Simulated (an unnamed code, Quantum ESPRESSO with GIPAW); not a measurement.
# From a shielding tensor to span, skew and asymmetry: 17O in Al2O3

A GIPAW calculation (PBEsol, plane-wave PAW, Quantum ESPRESSO with GIPAW in a patched development version; no macroscopic shape term) gives this shielding tensor, in ppm and Cartesian axes, for one O site of Al2O3 (atom 5; bound to Al3; site symmetry 1):

```
    190.93       -4.44       -1.67
     -3.49      193.24      -22.51
     -0.04      -19.28      183.80
```

The cell is the C2/c form of a database entry, atoms relaxed, static and at 0 K.

**Task.** Find the isotropic shielding, the principal values, span and skew, and the reduced anisotropy and asymmetry.

1. The isotropic value is a third of the trace: (190.93 + 193.24 + 183.80) / 3 = 189.3 ppm.

2. Line positions depend to first order on the symmetric part alone, (σ + σᵀ)/2. The antisymmetric part, at most 1.6 ppm here, drops out. Less the isotropic value, the symmetric part is

```
      1.61       -3.97       -0.86
     -3.97        3.92      -20.90
     -0.86      -20.90       -5.52
```

3. For this traceless matrix D, let p = tr(D²)/6 = 159.1 and q = det(D)/2 = -397.0. With φ = arccos(q / p^(3/2)) / 3 = 33.80°, the eigenvalues are 2√p cos(φ + 120°·m): 21.0, 1.7 and -22.6. So σ11 = 166.7, σ22 = 191.0 and σ33 = 210.3 ppm.

4. Span Ω = σ33 − σ11 = 43.6 ppm. Skew κ = 3(σ_iso − σ22)/Ω = -0.12.

5. In the Haeberlen order, zz is the value farthest from σ_iso (166.7), yy the nearest (191.0). The reduced anisotropy is σ_zz − σ_iso = -22.6 ppm and η = (σ_yy − σ_xx)/(σ_zz − σ_iso) = 0.85.

6. From the shielding alone, a static powder pattern of a rigid site is 43.6 ppm wide, with its peak 19.3 ppm from the most shielded edge; the quadrupolar coupling of this nucleus reshapes it and can swamp it.

Wall times in the study that this comes from, which may hold more runs than are used here (PBEsol, Al2O3, 10 atoms, k-mesh 4×4×4, cutoff 55 Ry), all on 4 MPI ranks of Arm Neoverse V1, shared host:

| program | run | wall time |
| --- | --- | --- |
| Quantum ESPRESSO's pw.x | SCF | 2.2 min |
| Quantum ESPRESSO's gipaw.x | NMR shieldings | 10 min |

Each time is that of one step. Some steps read the files of earlier runs, which need not all be listed here.

[Banner, clock, file and message-heading lines were taken out of the pw.x and gipaw.x logs.]

[Logs are printed without paths, hosts, clocks, repeated set-up lines and the standing remarks that a program may print on its own settings, such as how far it seeks lower states.]

[Hosts, paths, dates, database ids (printed as entryN), source tags and the programs' standing remarks are cut or masked in the printed files.]

[This study's Quantum ESPRESSO runs used a patched development version (8.0dev).]
